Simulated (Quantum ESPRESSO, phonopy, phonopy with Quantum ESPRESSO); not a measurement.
# AlAs (F-43m): phonons against volume, part 8 of 8

Which modes of AlAs drive its thermal expansion?

What experiment has found for this phase:
- heat capacity C_P per formula unit 45.8 J/mol/K and bulk modulus 77 GPa near room temperature (given in “High-Throughput Prediction of Finite-Temperature Properties using the Quasi-Harmonic Approximation”, 2016, arXiv:1603.06924)

Quantum ESPRESSO 7.5; DFT PBE, scalar-relativistic, plane waves, GBRV ultrasoft pseudopotentials.

So far. Step 21 (Self-consistent run, V/V0 0.97): The run ends at a pressure of 2.19 GPa. Step 22 (Born charges and dielectric tensor): The Born charges sum to zero within 0.074 e; the rest is removed before use. Acoustic frequencies in this log differ from zero by the error of the sum rule, which ph.x does not impose.

### 24. Lattice dynamics at this volume, V/V0 0.97

This step: DFT PBE, scalar-relativistic, plane waves, GBRV ultrasoft pseudopotentials (phonopy with Quantum ESPRESSO 4.10.0 / 7.5).

Wall time 16 min (4 threads of Intel Xeon 6975P-C (Granite Rapids), shared host).

Phonopy, LO-TO term from ph.x's tensors. Phonon branches along the path, in cm⁻¹:

```tsv
point	branch 1	branch 2	branch 3	branch 4	branch 5	branch 6
Γ	0	0	0	359	359	393
halfway	79	79	148	344	344	393
X	93	93	218	322	322	382
halfway	94	106	213	323	324	376
U	94	129	202	326	330	364
jump to K	94	129	202	326	330	364
halfway	64	98	155	351	352	374
Γ	0	0	0	359	359	393
halfway	56	56	147	353	353	384
L	72	72	212	344	344	362
halfway	90	118	200	334	348	351
W	115	121	197	324	345	349
halfway	104	106	208	323	328	371
X	93	93	218	322	322	382
```

The phonon branches as a text plot (rows in cm⁻¹):

```
    386 |**************          ************                  **
    369 |              ****     *            *****           **
    353 |*****             ********************** ***********
    337 |     *****      *****                   *******   **
    320 |          ********                             *********
    304 |
    287 |
    271 |
    255 |
    238 |
    222 |            **                                        **
    205 |         ***  ****                     ********  *****
    189 |                  ***                 *        **
    172 |       **            **             **
    156 |     **                *
    140 |                  *                *
    123 |    *           ** **** **        *          *******
    107 |              **                            *  *******
     90 |       **************  *  **               ****       **
     74 |  ** **              ** **      **    ******
     57 |    *                  *****       ***
     41 | ***                      ***  *  *
     25 | *                          *  ***
      8 |*                            **
         Γ           X  U|K            Γ         L        W     X
```

No mode is imaginary beyond numerical noise along the path. The highest zone-centre mode (no LO–TO term) moved by +3.6 % for a volume change of -3.0 %.

The time given is that of the 2 pw.x runs on displaced cells behind this step.

### 25. Self-consistent run, V/V0 1.05

A tight ground state at this cell gives the energy of this member; its pressure is the stress at this cutoff, which can carry an offset from the finite basis.

This step: DFT PBE, scalar-relativistic, plane waves, GBRV ultrasoft pseudopotentials (Quantum ESPRESSO 7.5).

System of this step: AlAs. The structure is cubic, space group F-43m (No. 216). Conventional cell: a = 5.828 Å, b = 5.828 Å, c = 5.828 Å, α = 90.00°, β = 90.00°, γ = 90.00°. Nearest to Al lie 4 As at 2.52 Å. Nearest to As lie 4 Al at 2.52 Å. Farther neighbours are not listed.

Input file scf.in:

```
&control
   calculation = 'scf'
   prefix = 'x'
   outdir = './tmp'
   pseudo_dir = './pseudo'
   tprnfor = .true.
   tstress = .true.
/
&system
   ibrav = 0
   nat = 2
   ntyp = 2
   ecutwfc = 40.0
   ecutrho = 240.0
   occupations = 'fixed'
   nbnd = 6
/
&electrons
   conv_thr = 1.0d-12
   mixing_beta = 0.7
   electron_maxstep = 100
/
ATOMIC_SPECIES
 Al     26.9815  Al.upf
 As     74.9216  As.upf
CELL_PARAMETERS angstrom
     0.000000000    2.913793971    2.913793971
     2.913793971    0.000000000    2.913793971
     2.913793971    2.913793971    0.000000000
ATOMIC_POSITIONS crystal
 Al     0.000000000   0.000000000   0.000000000
 As     0.250000000   0.250000000   0.250000000
K_POINTS automatic
 8 8 8 0 0 0
```

On the command line:

```
OMP_NUM_THREADS=1 mpirun -n 4 pw.x -nk 4 -in scf.in > scf.out
```

What it wrote:

```text
[banner, memory and clock lines left out]
Program PWSCF v.7.5

     Message from routine setup:
     using ibrav=0 with symmetry is DISCOURAGED, use correct ibrav instead

     G-vector sticks info

     bravais-lattice index     =            0
     lattice parameter (alat)  =       7.7870  a.u.
     unit-cell volume          =     333.8898 (a.u.)^3
     number of atoms/cell      =            2
     number of atomic types    =            2
     number of electrons       =         8.00
[...]
atom    2 type  2   force =     0.00000000    0.00000000    0.00000000

     Total force =     0.000000     Total SCF correction =     0.000000

     Computing stress (Cartesian axis) and pressure

          total   stress  (Ry/bohr**3)                   (kbar)     P=      -29.46
[...]
-0.00000000  -0.00020025   0.00000000           -0.00      -29.46        0.00
  -0.00000000   0.00000000  -0.00020025           -0.00        0.00      -29.46

     XML data file, charge density, pseudopotentials, collected wavefunctions
[key lines of the parts left out:]
!    total energy              =     -47.04965446 Ry
convergence has been achieved in  12 iterations
```

Wall time 3.1 s (4 MPI ranks).

The run ends at a pressure of -2.95 GPa.

### 26. Zone-centre response

In a polar crystal the Born charges and ε∞ give the long-range dipole term that a finite supercell misses. They are those of this k-mesh and were not tested on a denser one; where the gap is small they converge slowly, and the LO modes with them.

Input file ph.in:

```
phonons
&inputph
   prefix = 'x'
   outdir = './tmp'
   fildyn = 'x.dyn'
   tr2_ph = 1.0d-18
   epsil = .true.
/
0.000000000 0.000000000 0.000000000
```

scf.in is that of step 25.

On the command line:

```
OMP_NUM_THREADS=1 mpirun -n 4 ph.x -nk 4 -in ph.in > ph.out
```

What it wrote:

```text
[banner, memory and clock lines left out]
Program PHONON v.7.5

     ./tmp/x.save/

     IMPORTANT: XC functional enforced from input :
     Exchange-correlation= PBE
                           (   1   4   3   4   0   0   0)
     Any further DFT definition will be discarded
     Please, verify this is what you really want

     G-vector sticks info

     Reading collected, re-writing distributed wavefunctions in ./tmp/

     Number and degeneracy of irreps per q-point
       N         xq(1)         xq(2)         xq(3)   N irreps
[...]
freq (    1) =       0.037363 [THz] =       1.246308 [cm-1]
     freq (    2) =       0.037363 [THz] =       1.246308 [cm-1]
     freq (    3) =       0.037363 [THz] =       1.246308 [cm-1]
     freq (    4) =       9.819199 [THz] =     327.533219 [cm-1]
     freq (    5) =       9.819199 [THz] =     327.533219 [cm-1]
     freq (    6) =       9.819199 [THz] =     327.533219 [cm-1]
 **************************************************************************

     Mode symmetry, T_d (-43m)  point group:

     freq (   1-   3) =          1.2  [cm-1]   --> T_2  G_15 P_4   I+R
     freq (   4-   6) =        327.5  [cm-1]   --> T_2  G_15 P_4   I+R
```

Run time: 20 s. Hardware: 4 MPI ranks; 79 s of CPU time.

The Born charges sum to zero within 0.084 e; the rest is removed before use. Acoustic frequencies in this log differ from zero by the error of the sum rule, which ph.x does not impose.

### 27. A displaced supercell

One atom (for the harmonic constants) or a pair of atoms (for the cubic ones) is moved by a few hundredths of an ångström; the forces on all atoms give a column of force constants. The threshold is tight because the forces are small.

System of this step: AlAs. The cell holds 54 atoms: 27 Al and 27 As. Its edges and angles: a = 12.362 Å, b = 12.362 Å, c = 12.362 Å, α = 60.0°, β = 60.0°, γ = 60.0°. It derives from AlAs, repeated 3×3×3.

Input file disp-00001.in:

```
&control
   calculation = 'scf'
   prefix = 'x'
   outdir = './tmp'
   pseudo_dir = './pseudo'
   tprnfor = .true.
   disk_io = 'none'
/
&system
   ibrav = 0
   nat = 54
   ntyp = 2
   ecutwfc = 40.0
   ecutrho = 240.0
   occupations = 'fixed'
   nbnd = 110
/
&electrons
   conv_thr = 1.0d-11
   mixing_beta = 0.7
   electron_maxstep = 100
/
ATOMIC_SPECIES
 Al     26.9815  Al.upf
 As     74.9216  As.upf
CELL_PARAMETERS angstrom
     0.000000000    8.741381912    8.741381912
     8.741381912    0.000000000    8.741381912
     8.741381912    8.741381912    0.000000000
ATOMIC_POSITIONS crystal
 Al     0.001617838   0.000000000   0.000000000
 Al     0.333333333   0.000000000   0.000000000
 Al     0.666666667   0.000000000   0.000000000
 Al     0.000000000   0.333333333   0.000000000
 Al     0.333333333   0.333333333   0.000000000
 Al     0.666666667   0.333333333   0.000000000
 Al     0.000000000   0.666666667   0.000000000
 Al     0.333333333   0.666666667   0.000000000
 Al     0.666666667   0.666666667   0.000000000
 Al     0.000000000   0.000000000   0.333333333
 Al     0.333333333   0.000000000   0.333333333
 Al     0.666666667   0.000000000   0.333333333
 Al     0.000000000   0.333333333   0.333333333
 Al     0.333333333   0.333333333   0.333333333
 Al     0.666666667   0.333333333   0.333333333
 Al     0.000000000   0.666666667   0.333333333
 Al     0.333333333   0.666666667   0.333333333
 Al     0.666666667   0.666666667   0.333333333
 Al     0.000000000   0.000000000   0.666666667
 Al     0.333333333   0.000000000   0.666666667
 Al     0.666666667   0.000000000   0.666666667
 Al     0.000000000   0.333333333   0.666666667
 Al     0.333333333   0.333333333   0.666666667
 Al     0.666666667   0.333333333   0.666666667
 Al     0.000000000   0.666666667   0.666666667
 Al     0.333333333   0.666666667   0.666666667
 Al     0.666666667   0.666666667   0.666666667
 As     0.083333333   0.083333333   0.083333333
 As     0.416666667   0.083333333   0.083333333
 As     0.750000000   0.083333333   0.083333333
 As     0.083333333   0.416666667   0.083333333
 As     0.416666667   0.416666667   0.083333333
 As     0.750000000   0.416666667   0.083333333
 As     0.083333333   0.750000000   0.083333333
 As     0.416666667   0.750000000   0.083333333
 As     0.750000000   0.750000000   0.083333333
 As     0.083333333   0.083333333   0.416666667
 As     0.416666667   0.083333333   0.416666667
 As     0.750000000   0.083333333   0.416666667
 As     0.083333333   0.416666667   0.416666667
 As     0.416666667   0.416666667   0.416666667
 As     0.750000000   0.416666667   0.416666667
 As     0.083333333   0.750000000   0.416666667
 As     0.416666667   0.750000000   0.416666667
 As     0.750000000   0.750000000   0.416666667
 As     0.083333333   0.083333333   0.750000000
 As     0.416666667   0.083333333   0.750000000
 As     0.750000000   0.083333333   0.750000000
 As     0.083333333   0.416666667   0.750000000
 As     0.416666667   0.416666667   0.750000000
 As     0.750000000   0.416666667   0.750000000
 As     0.083333333   0.750000000   0.750000000
 As     0.416666667   0.750000000   0.750000000
 As     0.750000000   0.750000000   0.750000000
K_POINTS automatic
 2 2 2 0 0 0
```

On the command line:

```
OMP_NUM_THREADS=1 mpirun -n 2 pw.x -nk 2 -in disp-00001.in > disp-00001.out
```

What it wrote:

```text
[banner, memory and clock lines left out]
Program PWSCF v.7.5

     Message from routine setup:
     using ibrav=0 with symmetry is DISCOURAGED, use correct ibrav instead

     G-vector sticks info

     bravais-lattice index     =            0
     lattice parameter (alat)  =      23.3611  a.u.
     unit-cell volume          =    9015.0239 (a.u.)^3
     number of atoms/cell      =           54
     number of atomic types    =            2
     number of electrons       =       216.00
[...]
atom    1 type  1   force =    -0.00015555   -0.00450184   -0.00450184
     atom    2 type  1   force =    -0.00014375    0.00029773    0.00029773
     atom    3 type  1   force =     0.00014810    0.00029335    0.00029335
[...]
atom   53 type  2   force =     0.00002272    0.00001239    0.00001239
     atom   54 type  2   force =    -0.00000001   -0.00001026   -0.00001026

     Total force =     0.007748     Total SCF correction =     0.000002
     Message from routine punch:
     Nothing written, as per user request (disk_io='none')
[key lines of the parts left out:]
!    total energy              =   -1270.31993596 Ry
convergence has been achieved in  21 iterations
```

Wall time 18 min (2 MPI ranks).

### 28. Lattice dynamics at this volume, V/V0 1.05

This step: DFT PBE, scalar-relativistic, plane waves, GBRV ultrasoft pseudopotentials (phonopy with Quantum ESPRESSO 4.10.0 / 7.5).

It took 18 min on 4 threads.

No mode is imaginary beyond numerical noise along the path. The highest zone-centre mode (no LO–TO term) moved by -5.5 % for a volume change of +5.0 %.

The time given is that of the 2 pw.x runs on displaced cells behind this step.

### 29. Mode Grüneisen parameters

This step: DFT PBE, scalar-relativistic, plane waves, GBRV ultrasoft pseudopotentials (phonopy 4.10.0).

This step gave:

| Item | Value |
| --- | --- |
| share of modes with a negative Grüneisen parameter | 0.326 |

Mean Grüneisen, by row:

```tsv
T (K)	heat-capacity-weighted mean	root mean square
50	-0.394	0.788
100	0.113	0.954
200	0.484	1.082
300	0.57	1.11
500	0.616	1.125
800	0.631	1.13
```

The mean mode Grueneisen parameter by wavenumber:

```tsv
wavenumber (cm⁻¹)	mean mode Grueneisen parameter
6	-
19	-0.757
32	-0.392
45	-0.417
57	-0.6
70	-0.618
83	-0.75
96	-0.752
108	-0.401
121	-0.13
134	-0.0531
147	0.976
159	0.98
172	0.975
185	1.03
198	1.03
210	1.01
223	-
236	-
249	-
261	-
274	-
287	-
300	1.79
312	1.66
325	1.47
338	1.32
351	1.15
363	1.06
376	1.03
```

Volume series, by row:

```tsv
V/V0	V (Å³/atom)	pressure (GPa)	E - E0 (meV/atom)	gap (eV)	zero-point energy (meV/atom)	lowest on the path (cm⁻¹)	highest at Gamma without the LO-TO term (cm⁻¹)
0.97	22.85	2.193	4.789	1.443	43.91	0	359.1
0.985	23.21	1.055	1.186	1.469	43.24	0	352.9
1	23.56	0.004	0	1.494	42.57	0	346.8
1.015	23.91	-0.965	1.043	1.518	41.91	0	340.9
1.03	24.27	-1.86	4.138	1.51	41.27	0	335.1
1.05	24.74	-2.946	11.19	1.366	40.42	0	327.8
```

Optical frequency at Gamma without the LO-TO term, mode 4 against V/V0:

```tsv
V/V0	optical frequency at Gamma without the LO-TO term, mode 4 (cm⁻¹)
0.9700	359
0.9850	353
1.0000	347
1.0150	341
1.0300	335
1.0500	328
```

Grüneisen at points, by row:

```tsv
point	branch	frequency (cm⁻¹)	mode Grüneisen parameter
Γ	4	346.8	1.15
Γ	6	380.6	1.06
X	1	97.5	-1.28
X	3	210.3	1.1
X	4	305.4	1.8
X	6	371	0.97
U	1	98	-1.08
U	2	130.8	-0.42
U	3	194.8	1.18
U	4	310.7	1.63
U	5	314.4	1.66
U	6	352.2	1.13
K	1	98	-1.08
K	2	130.8	-0.42
K	3	194.8	1.18
K	4	310.7	1.63
K	5	314.4	1.66
K	6	352.2	1.13
L	1	75.3	-1.21
L	3	206.4	0.87
L	4	329.9	1.42
L	6	349.3	1.16
W	1	117.4	-0.58
W	2	122.9	-0.45
W	3	190.3	1.21
W	4	307.6	1.77
W	5	332.7	1.55
W	6	333.7	1.09
```

### 30. Quasi-harmonic fit by phonopy

This step gave:

| Item | Value |
| --- | --- |
| volume expansion coefficient at 300 K | 14.35 1e-6/K |
| isothermal bulk modulus at 300 K | 64.49 GPa |
| C_P at 300 K | 22.27 J/mol-atom/K |
| Grüneisen parameter at 300 K | 0.595 |

The energy (each curve on its own zero) by volume; values in meV/atom:

```tsv
volume (Å³/atom)	static	F at 0 K	F at 300 K	F at 900 K
22.854	4.79	6.48	7.1	10.6
23.207	1.19	2.2	2.65	4.89
23.561	0	0.35	0.56	1.46
23.914	1.04	0.74	0.67	0.15
24.267	4.14	3.18	2.8	0.78
24.739	11.2	9.39	8.56	4.49
```

Phonopy-qha, vinet fit of F(V) at each temperature; no electronic free energy. Qha vinet, by row:

```tsv
T (K)	fitted volume (Å³/atom)	alpha_V (1e-6/K)	B_T (GPa)	C_P (J/mol-atom/K)	Grueneisen
100	23.67	1.89	65.97	11.99	0.148
150	23.68	7.04	65.65	16.69	0.3951
200	23.69	10.62	65.28	19.53	0.5069
250	23.7	12.87	64.89	21.22	0.5632
300	23.72	14.35	64.49	22.27	0.5954
350	23.74	15.38	64.08	22.96	0.6158
400	23.75	16.13	63.68	23.44	0.6299
450	23.77	16.72	63.28	23.78	0.6403
500	23.79	17.19	62.88	24.03	0.6484
550	23.82	17.59	62.49	24.23	0.655
600	23.84	17.94	62.1	24.39	0.6605
650	23.86	18.25	61.71	24.51	0.6654
700	23.88	18.53	61.33	24.62	0.6697
750	23.9	18.79	60.95	24.71	0.6736
800	23.92	19.03	60.58	24.78	0.6773
850	23.95	19.26	60.22	24.85	0.6806
```

The volume expansion coefficient, phonopy-qha, Vinet by temperature:

temperature (K), volume expansion coefficient, phonopy-qha, Vinet (1e-6/K) and a bar from the least value:
```
       75       -0.6 
      100        1.9 ####
      125        4.6 ########
      150        7.0 ###########
      175        9.0 ##############
      200       10.6 #################
      225       11.9 ###################
      250       12.9 ####################
      275       13.7 #####################
      300       14.3 ######################
      325       14.9 #######################
      350       15.4 ########################
      375       15.8 #########################
      400       16.1 #########################
      425       16.4 ##########################
      450       16.7 ##########################
      475       17.0 ##########################
      500       17.2 ###########################
      525       17.4 ###########################
      550       17.6 ###########################
      575       17.8 ############################
      600       17.9 ############################
      625       18.1 ############################
      650       18.2 ############################
      675       18.4 #############################
      700       18.5 #############################
      725       18.7 #############################
      750       18.8 #############################
      775       18.9 #############################
      800       19.0 #############################
      825       19.1 ##############################
      850       19.3 ##############################
      875       19.4 ##############################
```

The fit gives a volume expansion of 14.3 × 10⁻⁶/K at 300 K.

### 31. Results

| Property | Result |
| --- | --- |
| volume expansion coefficient at 300 K | 14.35 1e-6/K |
| isothermal bulk modulus at 300 K | 64.49 GPa |
| C_P at 300 K | 22.27 J/mol-atom/K |
| Grüneisen parameter at 300 K | 0.595 |
| mean mode Grüneisen parameter at 300 K | 0.57 |

**Reading.** Near room temperature AlAs expands by 14.3 × 10⁻⁶/K in volume by PBE, with C_P = 22.3 J/(mol K) per mole of atoms and B_T = 64.5 GPa. C_P at room temperature is 89 % of the classical 3R an atom, so the stiffest modes are still partly frozen out. A measured bulk modulus near room temperature is 77 GPa (arXiv:1603.06924); the calculated 64.5 GPa differs by -16 %. The table does not say whether its value is isothermal or adiabatic. A measured heat capacity per formula unit near room temperature is 45.8 J/mol/K (arXiv:1603.06924); the calculated 44.5 J/mol/K differs by -3 %. The heat-capacity-weighted Grüneisen parameter goes from -0.394 at 50 K to 0.631 at 800 K; 33 % of the modes stiffen on expansion. Weighting γ by the density of states and each mode's heat capacity at 300 K, the lowest third of the frequency range (cuts at 130 and 260 cm⁻¹) pulls the cell inward, while the rest pushes it outward. Among the labelled points γ is largest for branch 4 at X (305 cm⁻¹, 1.8) and most negative for branch 1 at X (97.5 cm⁻¹, -1.3). The supercell is 10 Å across at its narrowest and was not tested against a larger one: only its own wavevectors are exact, and acoustic branches between them, with the entropy at low temperature, can be off.

[Logs are printed without paths, hosts, clocks, repeated set-up lines and the standing remarks that a program may print on its own settings, such as how far it seeks lower states.]

[Hosts, paths, dates, database ids (printed as entryN), source tags and the programs' standing remarks are cut or masked in the printed files.]

[A step with changed settings may run another functional than the one named; its input shows which.]

[Of the runs on displaced cells, only some may be shown.]
